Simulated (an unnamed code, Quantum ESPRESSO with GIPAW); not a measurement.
# LiAsF6: reducing one 19F shielding tensor by hand

A GIPAW calculation (PBEsol, plane-wave PAW, Quantum ESPRESSO with GIPAW in a patched development version; no macroscopic shape term) gives this shielding tensor, in ppm and Cartesian axes, for one F site of LiAsF6 (atom 2; bound to AsLi; site symmetry 1):

```
    249.59       13.92     -143.00
     15.60       43.30       -8.32
   -142.02      -10.09      147.63
```

The cell is the R-3 form of a database entry, atoms relaxed, static and at 0 K.

**Task.** Find the isotropic shielding, the principal values, span and skew, and the reduced anisotropy and asymmetry.

1. The isotropic value is a third of the trace: (249.59 + 43.30 + 147.63) / 3 = 146.8 ppm.

2. Line positions depend to first order on the symmetric part alone, (σ + σᵀ)/2. The antisymmetric part, at most 0.9 ppm here, drops out. Less the isotropic value, the symmetric part is

```
    102.75       14.76     -142.51
     14.76     -103.54       -9.20
   -142.51       -9.20        0.79
```

3. For this traceless matrix D, let p = tr(D²)/6 = 10417 and q = det(D)/2 = 1062123. With φ = arccos(q / p^(3/2)) / 3 = 0.86°, the eigenvalues are 2√p cos(φ + 120°·m): 204.1, -99.4 and -104.7. So σ11 = 42.1, σ22 = 47.4 and σ33 = 350.9 ppm.

4. Span Ω = σ33 − σ11 = 308.8 ppm. Skew κ = 3(σ_iso − σ22)/Ω = 0.97.

5. In the Haeberlen order, zz is the value farthest from σ_iso (350.9), yy the nearest (47.4). The reduced anisotropy is σ_zz − σ_iso = 204.1 ppm and η = (σ_yy − σ_xx)/(σ_zz − σ_iso) = 0.03.

6. From the shielding alone, a static powder pattern of a rigid site is 308.8 ppm wide, with its peak 303.5 ppm from the most shielded edge; dipolar couplings among these abundant spins would blur it.

Wall times in the study that this comes from, which may hold more runs than are used here (PBEsol, LiAsF6, 8 atoms, k-mesh 4×4×4, cutoff 55 Ry), all on 4 MPI ranks of Arm Neoverse V1, shared host:

| program | run | wall time |
| --- | --- | --- |
| Quantum ESPRESSO's pw.x | SCF | 22 s |
| Quantum ESPRESSO's gipaw.x | NMR shieldings | 5.1 min |

Each time is that of one step. Some steps read the files of earlier runs, which need not all be listed here.

[Banner, clock, file and message-heading lines were taken out of the pw.x and gipaw.x logs.]

[Logs are printed without paths, hosts, clocks, repeated set-up lines and the standing remarks that a program may print on its own settings, such as how far it seeks lower states.]

[Hosts, paths, dates, database ids (printed as entryN), source tags and the programs' standing remarks are cut or masked in the printed files.]

[This study's Quantum ESPRESSO runs used a patched development version (8.0dev).]
